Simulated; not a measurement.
# VS2: parallel and opposed starts, part 2 of 2

Wanted: the moments of VS2 and the energy of each order that was tried.

Plane-wave spin-polarised DFT; first run at PBEsol with U = 3.2 eV on V d; each input names its own settings.

So far, largest site moment (μB): step 2 (start 1: ferro +) 1.24; step 3 (order 2, typed as antiferro q=(0,1/2,0) +−) 1.28.

## (4) Start 3: antiferro q=(0,0,1/2) +− (continued)

Level of this step: PBEsol with U = 3.2 eV on V d; plane-wave spin-polarised DFT, collinear, PAW, self-consistent single point; PAW set soft_1.

Site moment by atom:

| atom | site moment (μB) |
| --- | --- |
| V1 | 1.24 |
| V2 | -1.24 |
| S3 | 0.14 |
| S4 | -0.14 |
| S5 | -0.14 |
| S6 | 0.14 |

The run ends antiferromagnetic, with moments up to 1.24 μB, 0.705 meV an atom above the first run in free energy.

## (5) Order 4, typed as antiferro q=(0,1/2,1/2) +−

The density is converged from the given moments; the state reached depends on that start.

To compare like with like, the orbital state of the lowest run so far is carried over.

The cell is doubled to 6 atoms to hold this order.

This run holds the same structure in another cell (b 3.270 → 6.539 Å, c 11.866 → 6.774 Å, α 90.0 → 61.1°, β 90.0 → 104.0°).

Contents of input.yaml:

```yaml
crystal:
  lattice:
    - [3.2696652275, 0.0, 0.0]
    - [-3.2696652276, 5.6632262978, 0.0]
    - [-1.6348326138, 2.8316131489, 5.93307177]
  atoms:
    - { symbol: V, position: [0.0, 0.0, 0.0], spin: 2.0 }
    - { symbol: V, position: [0.0, 0.5, 0.0], spin: -2.0 }
    - { symbol: S, position: [0.66666667, 0.786355, 0.76062333] }
    - { symbol: S, position: [0.66666667, 0.286355, 0.76062333] }
    - { symbol: S, position: [0.33333333, 0.213645, 0.23937667] }
    - { symbol: S, position: [0.33333333, 0.713645, 0.23937667] }
magnetization:
  spin_polarized: true
kpoints:
  mp_grid: { grid: [10, 5, 10] }
hamiltonian:
  xc: pbesol
  hubbard:
    occupation_matrices:
      a0_more:
        matrix:
          - [0.2682, 0.0452, -0.0261, 0.0204, -0.0354]
          - [0.0452, 0.5818, 0.0265, -0.0738, -0.0831]
          - [-0.0261, 0.0265, 0.6124, -0.1683, -0.0738]
          - [0.0204, -0.0738, -0.1683, 0.6612, 0.1746]
          - [-0.0354, -0.0831, -0.0738, 0.1746, 0.4595]
      a0_less:
        matrix:
          - [0.1206, 0.0009, -0.0005, -0.002, 0.0034]
          - [0.0009, 0.2836, -0.0014, 0.0057, 0.1073]
          - [-0.0005, -0.0014, 0.282, 0.1139, 0.0057]
          - [-0.002, 0.0057, 0.1139, 0.1861, -0.0055]
          - [0.0034, 0.1073, 0.0057, -0.0055, 0.1924]
    sites:
      - { site: 0, l: d, u_eff: 3.2, starting_ns: [{ spin: up, occupation_matrix: a0_more }, { spin: down, occupation_matrix: a0_less }] }
      - { site: 1, l: d, u_eff: 3.2, starting_ns: [{ spin: up, occupation_matrix: a0_less }, { spin: down, occupation_matrix: a0_more }] }
    projectors: ortho-atomic
  pseudopotentials: { kind: paw, paw: { folder: soft_1 }, xc_functional: pbe }
scf:
  occupations: { method: fermi_dirac, width: 0.05 }
  lower_state_search: "off"
checkpoint:
  write: ground.run
  compress: false
  write_wavefunctions: false
  write_every: 100000
```

The run is started by

```console
> dft run input.yaml --threads 4 --pin off --max-ram 8192MiB --backend cpu --events-out ev --progress --plain --runs-dir out
```

Numbers of over 12 decimals in the logs are rounded to 6 here.

What it wrote:

```text
[...]
Crystal: 6 atoms, lattice volume = 109.862 Å³
Basis set: ecut = 420 eV, 2147 PW (Γ)
Bands: 33, of which v1, the nominal top of the filled ones, is band 25 counted from 1 (24 counted from 0)
Symmetry: 2 space group operations
k-points: 252 of 500
[...]
Starting moments: Σ|m| = 4 μB on 2 of 6 sites
[...]
Free energy (F): -9309.027496 eV
[...]
Internal energy: -9309.005902 eV  (E = F + TS)
E sigma→0 (E₀):  -9309.016699 eV
Entropy (-TS):   -0.021594 eV (-3.599 meV/atom)
Fermi energy:    7.845110 eV
[...]
--- Specified on-site occupations, and those of the state reported ---
  electrons in the specified blocks: 7.2956 specified, 7.3714 found
[...]
Occupation matrices written to <dir>
[key lines of the parts left out:]
SCF converged after 28 iterations
Magnetization: -0.0000 μB (25.0000 up, 25.0000 down)
```

The job ended after 52 s (4 threads of Arm Neoverse V2, shared host; peak memory 1.6 GiB; 3.5 min of CPU time).

The run ends antiferromagnetic, with moments up to 1.28 μB, 9.04 meV an atom above the first run in free energy.

## (6) The states side by side

Lowest of the starts tried; no proof of the ground state. Ranking, by row:

| typed order | final state | order kept | energy over the lowest (meV an atom) | energy (meV a magnetic atom) | largest moment (μB) | net moment (μB a cell) | atoms |
| --- | --- | --- | --- | --- | --- | --- | --- |
| ferro + | ferromagnetic | yes | 0 | 0 | 1.24 | 1.083 | 3 |
| antiferro q=(0,0,1/2) +- | antiferromagnetic | yes | 0.705 | 2.116 | 1.236 | 0 | 6 |
| antiferro q=(0,1/2,0) +- | antiferromagnetic | yes | 9.011 | 27.03 | 1.282 | 0 | 6 |
| antiferro q=(0,1/2,1/2) +- | antiferromagnetic | yes | 9.044 | 27.13 | 1.28 | 0 | 6 |

## (7) Check by the couplings

Couplings from a run on the lowest state (constrained moments), the nearest shells, then any above a tenth of the largest J:

| pair | distance (Å) | mean J (meV) | range within the shell (meV) |
| --- | --- | --- | --- |
| V–V | 3.27 | 3.18 | 2.0 |
| V–V | 5.66 | 1.42 | 3.3 |
| V–V | 5.93 | 0.0978 | 0 |
| V–V | 6.54 | 1.88 | 0.91 |
| V–V | 6.77 | 0.0667 | 0.025 |
| V–V | 8.20 | 0.00810 | 0.028 |
| V–V | 8.65 | 0.443 | 0.31 |
| V–V | 8.83 | 0.00780 | 0.035 |
| V–V | 9.81 | 0.263 | 0.86 |

With E = −Σ J e·e over ordered pairs, summed pair by pair out to 11.79 Å, the orders cost (meV a magnetic atom):

| typed order | self-consistent | from the couplings |
| --- | --- | --- |
| ferro + | 0.0 | 0.0 |
| antiferro q=(0,0,1/2) +- | 2.1 | 1.8 |
| antiferro q=(0,1/2,0) +- | 27.0 | 47.5 |
| antiferro q=(0,1/2,1/2) +- | 27.1 | 47.5 |

## (8) Summary of results

| Property | Result |
| --- | --- |
| lowest state found | ferromagnetic (typed ferro +) |
| largest site moment in that state | 1.24 μB |
| net moment a cell in that state | 1.08 μB |
| next state | antiferromagnetic, 2.12 meV a magnetic atom higher |

In words: Of the runs that finished, the ferromagnetic state from the start «ferro +» lies lowest, with moments up to 1.24 μB, 2.1 meV a magnetic atom below the next, an antiferromagnetic state. The moments on V change by no more than 4 % between the orders, so they keep their size. The couplings rank the orders as the self-consistent runs do; the largest miss is 20.5 meV, on an order at 27.0 meV.

To bear in mind: The k meshes of the cells are not all equivalent, which blurs small differences. Only free energies at a smearing of 0.05 eV are compared; with states at the Fermi level the differences shift at zero width. Only 4 distinct collinear end states were compared; further patterns, canted and longer-period orders are not in the ranking. The cell is a computed entry of a database, at its computed volume; whether it is the phase that this substance takes at low temperature was not checked, so the results belong to this structure alone. This state has no gap, for one spin at least. Whether the real crystal is a metal was not checked: correlation or a distortion that this level or cell lacks can open a gap in such compounds, and a U can create order in a metal.

[Logs and program files are shortened in this print: banners, set-up blocks, solver, clock and traceback lines can be left out without a mark of their own.]

[Logs are printed without paths, hosts, clocks, repeated set-up lines and the standing remarks that a program may print on its own settings, such as how far it seeks lower states.]

[Hosts, paths, dates, database ids (printed as entryN), source tags and the programs' standing remarks are cut or masked in the printed files.]

[Where a cell is said to come from a database of computed structures, the database is the Materials Project.]
